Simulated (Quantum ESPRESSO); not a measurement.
**ZnS (F-43m): what a setting does to the phonons**

Wanted: convergence of the phonon frequencies of ZnS (F-43m).

Calculated with Quantum ESPRESSO 7.5; DFT LDA, scalar-relativistic, plane waves, PseudoDojo norm-conserving pseudopotentials.

The database entry behind the starting cell differs from later determinations by our own check (about 0.1 % short), so it need not match the best structure at ambient conditions.

## (1) The starting structure

It takes space group F-43m (No. 216, cubic). Conventional cell: a = 5.404 Å, b = 5.404 Å, c = 5.404 Å, α = 90.00°, β = 90.00°, γ = 90.00°. Zn has 4 S at 2.34 Å nearest. S has 4 Zn at 2.34 Å nearest. Farther neighbours and most contacts between anions are not listed.

Structure file:

```cif
data_structure
_symmetry_space_group_name_H-M 'P 1'
_symmetry_Int_Tables_number 1
_cell_length_a 3.8212
_cell_length_b 3.8212
_cell_length_c 3.8212
_cell_angle_alpha 60.000
_cell_angle_beta 60.000
_cell_angle_gamma 60.000
_cell_volume 39.45
loop_
_atom_site_label
_atom_site_type_symbol
_atom_site_fract_x
_atom_site_fract_y
_atom_site_fract_z
_atom_site_occupancy
Zn1 Zn 0.25000 0.25000 0.25000 1
S2 S 0.00000 0.00000 0.00000 1
```

## (2) A probe with smearing

A cheap run with smearing and empty bands tells whether the crystal has a gap, which decides between fixed occupations and smearing later on.

probe.in

```
&CONTROL
  calculation = 'scf'
  prefix      = 'x'
  outdir      = './tmp'
  pseudo_dir  = './pseudo'
  tprnfor     = .true.
  tstress     = .true.
  verbosity   = 'high'
/
&SYSTEM
  ibrav       = 0
  nat         = 2
  ntyp        = 2
  ecutwfc     = 84.0
  occupations = 'smearing'
  smearing    = 'gaussian'
  degauss     = 0.01
/
&ELECTRONS
  conv_thr         = 1.0d-07
  mixing_beta      = 0.7
  electron_maxstep = 100
/
ATOMIC_SPECIES
 Zn     65.3800  Zn.upf
 S      32.0600  S.upf
CELL_PARAMETERS angstrom
    -2.702000000    0.000000000    2.702000000
     0.000000000    2.702000000    2.702000000
    -2.702000000    2.702000000    0.000000000
ATOMIC_POSITIONS crystal
 Zn     0.250000000   0.250000000   0.250000000
 S      0.000000000   0.000000000   0.000000000
K_POINTS automatic
 6 6 6 0 0 0
```

The run is started by

```bash
> OMP_NUM_THREADS=1 mpirun -n 8 pw.x -nk 8 -in probe.in > probe.out
```

What it wrote:

```text
[banners, grids, parts of the stress and lines that vanish by symmetry left out]
Program PWSCF v.7.5
     Message from routine setup:
     using ibrav=0 with symmetry is DISCOURAGED, use correct ibrav instead
[...]
kinetic-energy cutoff     =      84.0000  Ry
     charge density cutoff     =     336.0000  Ry
     scf convergence threshold =      1.0E-07
[...]
Exchange-correlation= SLA  PW   NOGX NOGC
                           (   1   4   0   0   0   0   0)
[...]
24 Sym. Ops. (no inversion) found
[...]
(     0          1          0      )
                  (     0          0          1      )
[...]
(  0.0000000  1.0000000  0.0000000 )
                  ( -0.0000000 -0.0000000  1.0000000 )
[...]
(     1          0         -1      )
                  (     0          0         -1      )
[...]
(  0.0000000  1.0000000  0.0000000 )
[...]
(    -1          0          1      )
                  (    -1          0          0      )
[...]
( -0.0000000 -0.0000000  1.0000000 )
                  (  0.0000000 -1.0000000 -0.0000000 )
[...]
number of k points=    16  Gaussian smearing, width (Ry)=  0.0100
[...]
End of self-consistent calculation
[...]
the Fermi energy is     8.2190 ev
!    total energy              =    -440.07797295 Ry
[...]
convergence has been achieved in   7 iterations
[...]
atom    1 type  1   force =    -0.00000000   -0.00000000    0.00000000
     atom    2 type  2   force =     0.00000000    0.00000000   -0.00000000
[...]
Total force =     0.000000     Total SCF correction =     0.000000
[...]
total   stress  (Ry/bohr**3)                   (kbar)     P=      -43.93
[...]
XML data file, charge density, pseudopotentials, collected wavefunctions

   JOB DONE.
```

Wall time 2.9 s (8 MPI ranks of Arm Neoverse V2, shared host).

This step gave:

```yaml
volume_per_atom: 19.73 Å³
pressure: -4.393 GPa
gap_on_the_k_mesh: 1.857 eV
```

A gap of 1.9 eV opens on this mesh, so the crystal is taken as an insulator; the start stands at -4.4 GPa.

## (3) Relaxing the cell and atoms

The relaxation runs at a cutoff a fifth above that of the response, since stress converges more slowly with the basis than frequencies do. Forces and stress are brought to rest with tight thresholds.

relax.in

```
&CONTROL
  calculation   = 'vc-relax'
  prefix        = 'x'
  outdir        = './tmp'
  pseudo_dir    = './pseudo'
  tprnfor       = .true.
  tstress       = .true.
  forc_conv_thr = 2.0d-05
  etot_conv_thr = 1.0d-07
  nstep         = 40
/
&SYSTEM
  ibrav       = 0
  nat         = 2
  ntyp        = 2
  ecutwfc     = 101
  occupations = 'fixed'
  nbnd        = 15
/
&ELECTRONS
  conv_thr         = 1.0d-11
  mixing_beta      = 0.7
  electron_maxstep = 100
/
&IONS
/
&CELL
  press_conv_thr = 0.2
/
ATOMIC_SPECIES
 Zn     65.3800  Zn.upf
 S      32.0600  S.upf
CELL_PARAMETERS angstrom
    -2.702000000    0.000000000    2.702000000
     0.000000000    2.702000000    2.702000000
    -2.702000000    2.702000000    0.000000000
ATOMIC_POSITIONS crystal
 Zn     0.250000000   0.250000000   0.250000000
 S      0.000000000   0.000000000   0.000000000
K_POINTS automatic
 10 10 10 0 0 0
```

The run is started by

```bash
> OMP_NUM_THREADS=1 mpirun -n 8 pw.x -nk 8 -in relax.in > relax.out
```

What it wrote:

```text
[banners, grids, parts of the stress and lines that vanish by symmetry left out]
[banner, memory and clock lines left out]
Program PWSCF v.7.5

[...]
kinetic-energy cutoff     =     101.0000  Ry
     charge density cutoff     =     404.0000  Ry
     scf convergence threshold =      1.0E-11
[...]
energy convergence thresh.=      1.0E-07
     force convergence thresh. =      2.0E-05
     press convergence thresh. =      2.0E-01
     Exchange-correlation= SLA  PW   NOGX NOGC
                           (   1   4   0   0   0   0   0)
[...]
24 Sym. Ops. (no inversion) found
[...]
number of k points=    47
[...]
End of self-consistent calculation
[...]
highest occupied, lowest unoccupied level (ev):     7.0309    8.8893
!    total energy              =    -440.07826563 Ry
[...]
convergence has been achieved in  10 iterations
[...]
atom    1 type  1   force =     0.00000000   -0.00000000   -0.00000000
     atom    2 type  2   force =    -0.00000000    0.00000000    0.00000000
     Total force =     0.000000     Total SCF correction =     0.000000
[...]
total   stress  (Ry/bohr**3)                   (kbar)     P=      -44.47
[...]
number of bfgs steps    =   0
[...]
CELL_PARAMETERS (angstrom)
[...]
ATOMIC_POSITIONS (crystal)
Zn               0.2500000000        0.2500000000        0.2500000000
S                0.0000000000        0.0000000000        0.0000000000
[...]
New effective cutoffs (rho, wfc):  410.10  102.54
[...]
End of self-consistent calculation
[...]
highest occupied, lowest unoccupied level (ev):     7.3655    9.3238
!    total energy              =    -440.07976726 Ry
[...]
convergence has been achieved in   8 iterations
[...]
atom    1 type  1   force =    -0.00000000   -0.00000000   -0.00000000
     atom    2 type  2   force =     0.00000000    0.00000000    0.00000000
     Total force =     0.000000     Total SCF correction =     0.000000
[...]
total   stress  (Ry/bohr**3)                   (kbar)     P=      -28.94
[...]
number of bfgs steps    =   1
[...]
CELL_PARAMETERS (angstrom)
[...]
ATOMIC_POSITIONS (crystal)
Zn               0.2500000000        0.2500000000        0.2500000000
S                0.0000000000        0.0000000000       -0.0000000000
[...]
New effective cutoffs (rho, wfc):  419.63  104.93
[...]
End of self-consistent calculation
[...]
highest occupied, lowest unoccupied level (ev):     7.8890   10.0009
!    total energy              =    -440.08072318 Ry
[...]
convergence has been achieved in   8 iterations
[...]
atom    1 type  1   force =    -0.00000000    0.00000000   -0.00000000
     atom    2 type  2   force =     0.00000000   -0.00000000    0.00000000
     Total force =     0.000000     Total SCF correction =     0.000000
[...]
total   stress  (Ry/bohr**3)                   (kbar)     P=       -2.11
[...]
number of bfgs steps    =   2
[...]
CELL_PARAMETERS (angstrom)
[...]
ATOMIC_POSITIONS (crystal)
[...]
New effective cutoffs (rho, wfc):  420.37  105.11
[...]
End of self-consistent calculation
[...]
highest occupied, lowest unoccupied level (ev):     7.9302   10.0540
!    total energy              =    -440.08072765 Ry
[...]
convergence has been achieved in   8 iterations
[...]
atom    1 type  1   force =     0.00000000    0.00000000   -0.00000000
     atom    2 type  2   force =     0.00000000    0.00000000    0.00000000
     Total force =     0.000000     Total SCF correction =     0.000000
[...]
total   stress  (Ry/bohr**3)                   (kbar)     P=        0.14
[...]
number of bfgs steps    =   3
[...]
CELL_PARAMETERS (angstrom)
[...]
ATOMIC_POSITIONS (crystal)
[...]
New effective cutoffs (rho, wfc):  420.32  105.10
[...]
End of self-consistent calculation
[...]
highest occupied, lowest unoccupied level (ev):     7.9276   10.0507
!    total energy              =    -440.08072767 Ry
[...]
convergence has been achieved in   5 iterations
[...]
atom    1 type  1   force =     0.00000000    0.00000000    0.00000000
     atom    2 type  2   force =    -0.00000000   -0.00000000   -0.00000000
     Total force =     0.000000     Total SCF correction =     0.000000
[...]
total   stress  (Ry/bohr**3)                   (kbar)     P=       -0.00
[...]
bfgs converged in   5 scf cycles and   4 bfgs steps
[...]
End of BFGS Geometry Optimization
     Final enthalpy           =    -440.0807276683 Ry
     File ./tmp/x.bfgs deleted, as requested
[...]
CELL_PARAMETERS (angstrom)
[...]
ATOMIC_POSITIONS (crystal)
Zn               0.2500000000        0.2500000000        0.2500000000
S                0.0000000000        0.0000000000       -0.0000000000
[...]
Final scf calculation at the relaxed structure.
[...]
kinetic-energy cutoff     =     101.0000  Ry
     charge density cutoff     =     404.0000  Ry
     scf convergence threshold =      1.0E-13
[...]
press convergence thresh. =      2.0E-01
     Exchange-correlation= SLA  PW   NOGX NOGC
                           (   1   4   0   0   0   0   0)
[...]
24 Sym. Ops. (no inversion) found
[...]
number of k points=    47
[...]
c_bands:  1 eigenvalues not converged
[...]
End of self-consistent calculation
[...]
highest occupied, lowest unoccupied level (ev):     7.9276   10.0507
!    total energy              =    -440.08072589 Ry
[...]
convergence has been achieved in  12 iterations
[...]
atom    1 type  1   force =    -0.00000000   -0.00000000    0.00000000
     atom    2 type  2   force =     0.00000000    0.00000000   -0.00000000
     Total force =     0.000000     Total SCF correction =     0.000000
[...]
total   stress  (Ry/bohr**3)                   (kbar)     P=        0.01
[...]
XML data file, charge density, pseudopotentials, collected wavefunctions
```

Elapsed: 38 s, on 8 MPI ranks.

Relaxation path:

```
step  energy less that of the first step (eV)  largest force (eV/Å)  pressure (GPa)  volume (Å³)
   1                                   0.0000                0.0000           -4.45        39.45
   2                                  -0.0204                0.0000           -2.89        38.57
   3                                  -0.0334                0.0000           -0.21        37.26
   4                                  -0.0335                0.0000            0.01        37.16
   5                                  -0.0335                0.0000            0.00        37.17
   6                                  -0.0335                0.0000            0.00        37.17
```

```
conventional cell, symmetrised  before  after  change
                         a (Å)   5.404  5.298  -2.0 %
                         b (Å)   5.404  5.298  -2.0 %
                         c (Å)   5.404  5.298  -2.0 %
              volume (Å³/atom)   19.73  18.58  -5.8 %
```

Final coordinates:

```
CELL_PARAMETERS angstrom
-2.64875 0.00000 2.64875
0.00000 2.64875 2.64875
-2.64875 2.64875 0.00000
ATOMIC_POSITIONS crystal
Zn 0.25000 0.25000 0.25000
S 0.00000 0.00000 0.00000
```

The last row of the table of steps is pw.x's closing run on a basis chosen anew for the final cell, so its energy can jump.

Numbers from this step:

```
volume per atom   : 18.58 Å³
pressure          : 0.001 GPa
gap on the k-mesh : 2.123 eV
```

The volume changes by -5.8 % from the cell with which this run began.

## (4) Self-consistent run for the response

The response is built on this ground state, so it is converged far tighter than an energy would need. With a gap, occupations are fixed, which also allows the response to an electric field.

scf.in

```
&CONTROL
  calculation = 'scf'
  prefix      = 'x'
  outdir      = './tmp'
  pseudo_dir  = './pseudo'
  tprnfor     = .true.
  tstress     = .true.
/
&SYSTEM
  ibrav       = 0
  nat         = 2
  ntyp        = 2
  ecutwfc     = 84.0
  occupations = 'fixed'
  nbnd        = 15
/
&ELECTRONS
  conv_thr         = 1.0d-12
  mixing_beta      = 0.7
  electron_maxstep = 100
/
ATOMIC_SPECIES
 Zn     65.3800  Zn.upf
 S      32.0600  S.upf
CELL_PARAMETERS angstrom
    -2.648752439    0.000000000    2.648752439
     0.000000000    2.648752439    2.648752439
    -2.648752439    2.648752439    0.000000000
ATOMIC_POSITIONS crystal
 Zn     0.250000000   0.250000000   0.250000000
 S      0.000000000   0.000000000   0.000000000
K_POINTS automatic
 12 12 12 0 0 0
```

The run is started by

```bash
> OMP_NUM_THREADS=1 mpirun -n 8 pw.x -nk 8 -in scf.in > scf.out
```

What it wrote:

```text
[banners, grids, parts of the stress and lines that vanish by symmetry left out]
[banner, memory and clock lines left out]
Program PWSCF v.7.5

[...]
kinetic-energy cutoff     =      84.0000  Ry
     charge density cutoff     =     336.0000  Ry
     scf convergence threshold =      1.0E-12
[...]
Exchange-correlation= SLA  PW   NOGX NOGC
                           (   1   4   0   0   0   0   0)
[...]
24 Sym. Ops. (no inversion) found
[...]
number of k points=    72
[...]
End of self-consistent calculation
[...]
highest occupied, lowest unoccupied level (ev):     7.9276   10.0508
!    total energy              =    -440.08071488 Ry
[...]
convergence has been achieved in  11 iterations
[...]
atom    1 type  1   force =    -0.00000000    0.00000000    0.00000000
     atom    2 type  2   force =     0.00000000    0.00000000   -0.00000000
     Total force =     0.000000     Total SCF correction =     0.000000
[...]
total   stress  (Ry/bohr**3)                   (kbar)     P=        0.01
[...]
XML data file, charge density, pseudopotentials, collected wavefunctions
```

It took 11 s on 8 MPI ranks.

The cell stands at 0.001 GPa, close enough for phonons.

[end of part 1 of 7]

[Host names and launcher messages were left out of these logs when they were recorded.]

[Logs are printed without paths, hosts, clocks, repeated set-up lines and the standing remarks that a program may print on its own settings, such as how far it seeks lower states.]

[Hosts, paths, dates, database ids (printed as entryN), source tags and the programs' standing remarks are cut or masked in the printed files.]
